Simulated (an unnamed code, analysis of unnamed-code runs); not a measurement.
# Br_S (site 1) in monolayer NbS2Br2: energy, spin and levels, part 2 of 3

Question: what does Br_S (site 1) cost in monolayer NbS2Br2, which spin state does it take, and where do its states lie against the vacuum level? Model: a cell of 40 host atoms with 1 S taken out and 1 Br put in, with vacuum above and below.

unnamed code; plane-wave PAW DFT, PBE, LDA and PBEsol; supercells relaxed in a periodic cell with vacuum, the primitive cell and the final single points with the Coulomb interaction cut along the normal.

So far. Step 4 (Band edges against the vacuum level): The band edges were searched for over the zone, on the density of this mesh. The valence top lies 5.61 eV and the conduction bottom 4.04 eV below the vacuum level: a gap of 1.57 eV.

## 5. Relaxing the neutral defect

Level of this step: plane-wave PAW DFT, PBE, fully periodic cell with vacuum; relaxation of a defect in a monolayer at fixed charge, a uniform background where charged (unnamed code).

Atoms start from random displacements, so no symmetry is imposed. The relaxation runs in a plain periodic cell, 18 Å high against 35 Å with the cut-off, with 14 Å between the perfect sheet and its image; that is cheaper, but a defect with a dipole feels the field of its images there. The electron count is odd, and the moment is held at 1 μB.

Contents of q0_M1.relax/input.yaml:

```yaml
crystal:
  lattice:
    - [13.26924358, 0.03893901, 0.0]
    - [-6.5131459, 11.56079366, 0.0]
    - [0.0, 0.0, 18.0]
  atoms:
    - { symbol: Nb, position: [6.29e-06, 0.00036411, 0.50000065] }
    - { symbol: Nb, position: [0.1259619, 0.37441253, 0.49999935] }
    - { symbol: S, position: [0.19927191, 0.07367775, 0.5481391] }
    - { symbol: S, position: [0.07585263, 0.45025454, 0.61306833] }
    - { symbol: Br, position: [0.42669628, 0.30109889, 0.4518609] }
    - { symbol: S, position: [0.05011556, 0.4245221, 0.38693167] }
    - { symbol: Br, position: [0.00984918, 0.17981932, 0.58598575] }
    - { symbol: Br, position: [0.30541504, 0.3842545, 0.58598643] }
    - { symbol: Br, position: [0.11611901, 0.19495732, 0.41401425] }
    - { symbol: Br, position: [0.32055315, 0.49052214, 0.41401357] }
    - { symbol: Nb, position: [6.29e-06, 0.50036411, 0.50000065] }
    - { symbol: Nb, position: [0.1259619, 0.87441253, 0.49999935] }
    - { symbol: S, position: [0.19927191, 0.57367775, 0.5481391] }
    - { symbol: S, position: [0.07585263, 0.95025454, 0.61306833] }
    - { symbol: S, position: [0.42669628, 0.80109889, 0.4518609] }
    - { symbol: S, position: [0.05011556, 0.9245221, 0.38693167] }
    - { symbol: Br, position: [0.00984918, 0.67981932, 0.58598575] }
    - { symbol: Br, position: [0.30541504, 0.8842545, 0.58598643] }
    - { symbol: Br, position: [0.11611901, 0.69495732, 0.41401425] }
    - { symbol: Br, position: [0.32055315, 0.99052214, 0.41401357] }
    - { symbol: Nb, position: [0.50000629, 0.00036411, 0.50000065] }
    - { symbol: Nb, position: [0.6259619, 0.37441253, 0.49999935] }
    - { symbol: S, position: [0.69927191, 0.07367775, 0.5481391] }
    - { symbol: S, position: [0.57585263, 0.45025454, 0.61306833] }
    - { symbol: S, position: [0.92669628, 0.30109889, 0.4518609] }
    - { symbol: S, position: [0.55011556, 0.4245221, 0.38693167] }
    - { symbol: Br, position: [0.50984918, 0.17981932, 0.58598575] }
    - { symbol: Br, position: [0.80541504, 0.3842545, 0.58598643] }
    - { symbol: Br, position: [0.61611901, 0.19495732, 0.41401425] }
    - { symbol: Br, position: [0.82055315, 0.49052214, 0.41401357] }
    - { symbol: Nb, position: [0.50000629, 0.50036411, 0.50000065] }
    - { symbol: Nb, position: [0.6259619, 0.87441253, 0.49999935] }
    - { symbol: S, position: [0.69927191, 0.57367775, 0.5481391] }
    - { symbol: S, position: [0.57585263, 0.95025454, 0.61306833] }
    - { symbol: S, position: [0.92669628, 0.80109889, 0.4518609] }
    - { symbol: S, position: [0.55011556, 0.9245221, 0.38693167] }
    - { symbol: Br, position: [0.50984918, 0.67981932, 0.58598575] }
    - { symbol: Br, position: [0.80541504, 0.8842545, 0.58598643] }
    - { symbol: Br, position: [0.61611901, 0.69495732, 0.41401425] }
    - { symbol: Br, position: [0.82055315, 0.99052214, 0.41401357] }
basis:
  ecutwfc: 420
  xc_grid: 2
hamiltonian:
  xc: pbe
kpoints:
  mp_grid: { grid: [1, 1, 1] }
magnetization:
  spin_polarized: true
  initial_magnetization: 1
  spin_locking: { lock_magnetization: hard }
scf:
  occupations: { method: fixed }
  max_iter: 60
output:
  forces: true
relax:
  f_tol: 0.02
  max_steps: 80
  random_displacement: { amplitude: 0.05, seed: 5530 }
```

Command:

```console
$ dft run input.yaml --threads 4 --pin off --max-ram 10362MiB --backend cpu --events-out ev --progress --plain --runs-dir out
```

Numbers of over 12 decimals in the logs are rounded to 6 here.

The program printed:

```text
[...]
Crystal: 40 atoms, lattice volume = 2765.819 Å³
Basis set: ecut = 420 eV, 54077 PW (Γ), exchange–correlation on 180×180×250 points (8 copies of the dense FFT grid, shifted against one another)
Bands: 197, of which v1, the nominal top of the filled ones, is band 157 counted from 1 (156 counted from 0)
Symmetry: 1 space group operations
k-points: 1
[...]
Starting moments: Σ|m| = 1 μB on 40 of 40 sites
[...]
SCF iter   1: F=—  HF=-97307.319854 eV  |F-HF|=—  |Δ(HF+E_count)|=         —  Δρ=1.66e-2 (↑1.62e-2 ↓1.66e-2)  dr2=4.91e1  dr2_m=1.76e-2  M=1.000 μB ∫|m|=1.011 μB  β_m=0.30  ethr=3.10e-3  ⟨swp⟩=5.0  Hψ=1468  notcnv=0  defer=70
[...]
spin=Collinear: Resta preconditioning applied to the charge; magnetization (m = ρ↑ − ρ↓) channel mixes plain (no charge-response kernel on spin).
SCF iter   2: F=—  HF=-97296.923500 eV  |F-HF|=—  |Δ(HF+E_count)|=    1.04e1  Δρ=7.83e-3 (↑7.48e-3 ↓7.83e-3)  dr2=7.20e0  dr2_m=2.38e-2  M=1.000 μB ∫|m|=1.020 μB  β_m=0.35  ethr=3.10e-3  ⟨swp⟩=3.0  Hψ=743  notcnv=0  defer=68
[...]
SCF iter  15: F=-97295.033730 eV  HF=-97295.033731 eV  |F-HF|=1.90e-7  |Δ(HF+E_count)|=   1.60e-7  Δρ=1.51e-6 (↑1.51e-6 ↓1.07e-6)  dr2=2.53e-7  dr2_m=2.31e-8  M=1.000 μB ∫|m|=1.149 μB  ethr=1.81e-10  ⟨swp⟩=3.0  Hψ=819  notcnv=0
SCF 1 converged in 15 iterations: F = -97295.033730 eV  dr2 = 2.53e-7
[...]
relax step   1: F+E_penalty+E_count = -97295.03373033 eV  Δ(F+E_penalty+E_count) = +0.000e0 eV  max|allowed force component| = 5.522e0 eV/Å  Δτ_max = 0.0000 Å  (15 SCF iters, dr2 threshold 1.00e-5 eV, accepted)
[...]
relax step   2: F+E_penalty+E_count = -97296.67701423 eV  Δ(F+E_penalty+E_count) = -1.643e0 eV  max|allowed force component| = 1.736e0 eV/Å  Δτ_max = 0.1916 Å  (11 SCF iters, dr2 threshold 1.00e-4 eV, accepted)
relax step   3: F+E_penalty+E_count = -97296.96864317 eV  Δ(F+E_penalty+E_count) = -2.916e-1 eV  max|allowed force component| = 1.005e0 eV/Å  Δτ_max = 0.2000 Å  (10 SCF iters, dr2 threshold 1.00e-4 eV, accepted)
relax step   4: F+E_penalty+E_count = -97297.11630076 eV  Δ(F+E_penalty+E_count) = -1.477e-1 eV  max|allowed force component| = 1.515e-1 eV/Å  Δτ_max = 0.1456 Å  (8 SCF iters, dr2 threshold 9.98e-5 eV, accepted)
relax step   5: F+E_penalty+E_count = -97297.12296892 eV  Δ(F+E_penalty+E_count) = -6.668e-3 eV  max|allowed force component| = 4.307e-2 eV/Å  Δτ_max = 0.0433 Å  (10 SCF iters, dr2 threshold 1.43e-6 eV, accepted)
relax step   6: F+E_penalty+E_count = -97297.12459377 eV  Δ(F+E_penalty+E_count) = -1.625e-3 eV  max|allowed force component| = 4.811e-2 eV/Å  Δτ_max = 0.0269 Å  (12 SCF iters, accepted)
[...]
relax step   7: F+E_penalty+E_count = -97297.12501673 eV  Δ(F+E_penalty+E_count) = -4.230e-4 eV  max|allowed force component| = 1.443e-2 eV/Å  Δτ_max = 0.0094 Å  (10 SCF iters, accepted)
SCF converged after 10 iterations
Stability checked in part: among states of this total moment the steps that led to this state did not find it unstable. No probe was made; neither looks for a lower state of another moment (fixed_total_moment; see scf.lower_state_search)
Magnetization: 1.0000 μB (157.0000 up, 156.0000 down)
Absolute magnetization: 1.1465 μB (∫|ρ↑−ρ↓|, with the PAW one-centre terms)
[...]
Per-site moments (μB) at R_I (Å): [(0.000437035, 1.026048), (0.000387929, 1.025875), (0.00395495, 0.839435), [... 37 left out ...]
Free energy (F): -97297.125017 eV
[...]
Internal energy: -97297.125017 eV  (E = F + TS)
E sigma→0 (E₀):  -97297.125017 eV
Fermi energy:    -1.465528 (↑ -1.465528, ↓ -1.493664) eV
[...]
--- Forces (eV/Å), atoms counted from 1 ---
  atom   1  Nb    -0.00180462     0.00040088    -0.00098456
  atom   2  Nb    -0.00134065     0.00283172     0.00275416
  atom   3  S      0.00256412     0.00351353    -0.00079707
  atom   4  S      0.00088596     0.00032075     0.00007592
  atom   5  Br    -0.00466692    -0.00725510    -0.00281427
  atom   6  S     -0.00021794    -0.00019184    -0.00035752
  atom   7  Br    -0.00013471    -0.00144234    -0.00115833
  atom   8  Br     0.00040043    -0.00063108    -0.00211720
  atom   9  Br    -0.00079335    -0.00010941     0.00128721
  atom  10  Br     0.00108896     0.00000624     0.00093292
  atom  11  Nb     0.00032877    -0.00272579    -0.00235203
  atom  12  Nb     0.00198323    -0.00102164     0.00043267
  atom  13  S      0.00061382     0.00094824    -0.00000453
  atom  14  S     -0.00089703    -0.00112033     0.00120736
  atom  15  S     -0.00002706     0.00100702    -0.00157445
  atom  16  S      0.00069163     0.00127091    -0.00110756
  atom  17  Br    -0.00107357    -0.00117652    -0.00065439
  atom  18  Br    -0.00098666    -0.00092261    -0.00073501
  atom  19  Br    -0.00000892    -0.00005964    -0.00009983
  atom  20  Br     0.00103904    -0.00067363     0.00101007
  atom  21  Nb     0.00400848    -0.00032409     0.00149294
  atom  22  Nb    -0.01410363     0.00875959    -0.00399045
  atom  23  S     -0.00039522    -0.00103474     0.00151868
  atom  24  S      0.00064761     0.00192809     0.00385283
[...]
atom  33  S      0.00194970     0.00338169     0.00558983
  atom  34  S      0.00147587     0.00208027    -0.00266619
  atom  35  S     -0.00104861    -0.00157893     0.00019004
  atom  36  S     -0.00174686    -0.00123103    -0.00002869
  atom  37  Br     0.00267673     0.00051666    -0.00214290
  atom  38  Br    -0.00014773    -0.00157398    -0.00061481
  atom  39  Br     0.00058239     0.00004872     0.00081591
  atom  40  Br    -0.00086184     0.00046005    -0.00021291
  max |Σ_I F_I| component: 8.34e-6 eV/Å
--- Relaxed structure (7 steps of the walk, 7 accepted, 0 SCFs on fresh bases) ---
  F+E_penalty+E_count = -97297.12501673 eV   max|allowed force component| = 1.443e-2 eV/Å
  atoms:
    - { symbol: Nb, position: [0.000304, 0.000177, 0.500873] }
    - { symbol: Nb, position: [0.125117, 0.374666, 0.500373] }
    - { symbol: S, position: [0.199168, 0.073237, 0.551509] }
    - { symbol: S, position: [0.073566, 0.448831, 0.613352] }
    - { symbol: Br, position: [0.400441, 0.274522, 0.453092] }
    - { symbol: S, position: [0.050026, 0.424620, 0.387151] }
    - { symbol: Br, position: [0.009039, 0.179652, 0.586340] }
    - { symbol: Br, position: [0.304388, 0.387911, 0.586434] }
    - { symbol: Br, position: [0.113429, 0.194122, 0.414497] }
    - { symbol: Br, position: [0.319406, 0.490799, 0.413616] }
    - { symbol: Nb, position: [-0.000229, 0.500456, 0.499967] }
    - { symbol: Nb, position: [0.126118, 0.874370, 0.500864] }
    - { symbol: S, position: [0.198095, 0.573441, 0.549595] }
    - { symbol: S, position: [0.072498, 0.946550, 0.613609] }
    - { symbol: S, position: [0.427080, 0.800087, 0.451673] }
    - { symbol: S, position: [0.052238, 0.926307, 0.387871] }
    - { symbol: Br, position: [0.008413, 0.679233, 0.585866] }
    - { symbol: Br, position: [0.305604, 0.883110, 0.586323] }
    - { symbol: Br, position: [0.116567, 0.694747, 0.414743] }
    - { symbol: Br, position: [0.320046, 0.987505, 0.414489] }
    - { symbol: Nb, position: [0.500623, -0.000775, 0.500363] }
    - { symbol: Nb, position: [0.624027, 0.372223, 0.497547] }
    - { symbol: S, position: [0.699415, 0.072215, 0.549559] }
    - { symbol: S, position: [0.568192, 0.442278, 0.610119] }
    - { symbol: S, position: [0.925968, 0.301109, 0.451684] }
    - { symbol: S, position: [0.576124, 0.450238, 0.386556] }
    - { symbol: Br, position: [0.513816, 0.178462, 0.586422] }
    - { symbol: Br, position: [0.803689, 0.385074, 0.584267] }
    - { symbol: Br, position: [0.616709, 0.193528, 0.413602] }
    - { symbol: Br, position: [0.822628, 0.491458, 0.414274] }
    - { symbol: Nb, position: [0.498122, 0.498111, 0.497546] }
    - { symbol: Nb, position: [0.626419, 0.873866, 0.499952] }
    - { symbol: S, position: [0.695236, 0.569332, 0.549573] }
    - { symbol: S, position: [0.574814, 0.947699, 0.613342] }
    - { symbol: S, position: [0.927510, 0.801569, 0.451345] }
    - { symbol: S, position: [0.550608, 0.924147, 0.387142] }
    - { symbol: Br, position: [0.510990, 0.677794, 0.584275] }
    - { symbol: Br, position: [0.805162, 0.882483, 0.585866] }
    - { symbol: Br, position: [0.617376, 0.696698, 0.414273] }
    - { symbol: Br, position: [0.820708, 0.990604, 0.414728] }
```

Wall time 4 min (4 threads of Arm Neoverse V1, shared host); peak memory 3.3 GiB.

In the next tables energies count from the displaced start, and moves from the positions in the input.

The steps of the relaxation:

| step | energy less that of the first step (eV) | largest force component (eV/Å) |
| --- | --- | --- |
| 1 | 0.0000 | 5.5220 |
| 2 | -1.6433 | 1.7360 |
| 3 | -1.9349 | 1.0051 |
| 4 | -2.0826 | 0.1515 |
| 5 | -2.0892 | 0.0431 |
| 6 | -2.0909 | 0.0481 |
| 7 | -2.0913 | 0.0144 |

The atoms that moved most (Å, from the sites as typed, ahead of the random displacement, the mean shift of all atoms taken out):

| atom | dx | dy | dz | length |
| --- | --- | --- | --- | --- |
| S26 | 0.179 | 0.308 | -0.009 | 0.356 |
| Br5 | -0.174 | -0.299 | 0.020 | 0.346 |
| S24 | -0.048 | -0.083 | -0.055 | 0.111 |
| Br8 | -0.036 | 0.052 | 0.006 | 0.063 |
| Br27 | 0.063 | -0.006 | 0.006 | 0.063 |
| S3 | 0.003 | 0.004 | 0.059 | 0.059 |
| S33 | -0.024 | -0.041 | 0.024 | 0.053 |
| Nb31 | -0.009 | -0.017 | -0.046 | 0.050 |

Final coordinates:

```xyz
40
Lattice="13.2692 0.0389 0.0000 -6.5131 11.5608 0.0000 0.0000 0.0000 18.0000" Properties=species:S:1:pos:R:3
Nb    0.0029    0.0021    9.0157
Nb   -0.7800    4.3363    9.0067
S     2.1658    0.8544    9.9272
S    -1.9471    5.1917   11.0403
Br    3.5255    3.1893    8.1557
S    -2.1018    4.9109    6.9687
Br   -1.0502    2.0773   10.5541
Br    1.5125    4.4964   10.5558
Br    0.2408    2.2486    7.4609
Br    1.0416    5.6865    7.4451
Nb   -3.2626    5.7857    8.9994
Nb   -4.0214   10.1133    9.0156
S    -1.1063    6.6372    9.8927
S    -5.2030   10.9457   11.0450
S     0.4559    9.2663    8.1301
S    -5.3400   10.7109    6.9817
Br   -4.3123    7.8528   10.5456
Br   -1.6967   10.2214   10.5538
Br   -2.9782    8.0364    7.4654
Br   -2.1850   11.4288    7.4608
Nb    6.6479    0.0105    9.0065
Nb    5.8560    4.3275    8.9558
S     8.8103    0.8621    9.8921
S     4.6588    5.1352   10.9821
S    10.3257    3.5171    8.1303
S     4.7123    5.2275    6.9580
Br    5.6556    2.0832   10.5556
Br    8.1563    4.4831   10.5168
Br    6.9228    2.2613    7.4448
Br    7.7147    5.7137    7.4569
Nb    3.3654    5.7780    8.9558
Nb    2.6205   10.1270    8.9991
S     5.5171    6.6090    9.8923
S     1.4548   10.9786   11.0402
S     7.0866    9.3029    8.1242
S     1.2870   10.7053    6.9686
Br    2.3659    7.8557   10.5169
Br    4.9361   10.2336   10.5456
Br    3.6544    8.0784    7.4569
Br    4.4382   11.4841    7.4651
```

The atoms nearest to the centre after the run:

| atom | distance (Å) |
| --- | --- |
| Br5 | 0.355 |
| S26 | 2.323 |
| Nb31 | 2.447 |
| Nb22 | 2.452 |
| Br8 | 3.414 |
| Br27 | 3.419 |
| S24 | 3.423 |
| Br10 | 3.512 |
| Br29 | 3.519 |
| S3 | 3.544 |

With the common shift of the atoms taken out, the largest displacement is 0.36 Å, and the sheet with its defect is 0.02 Å thicker than the perfect one.

(Part 2 of 3 ends here.)

[Logs are printed without paths, hosts, clocks, repeated set-up lines and the standing remarks that a program may print on its own settings, such as how far it seeks lower states.]

[Hosts, paths, dates, database ids (printed as entryN), source tags and the programs' standing remarks are cut or masked in the printed files.]

[Maps of the electrostatic potential energy from the unnamed code leave out the sawtooth potential of an applied field or a dipole correction, so their vacuum need not be flat.]
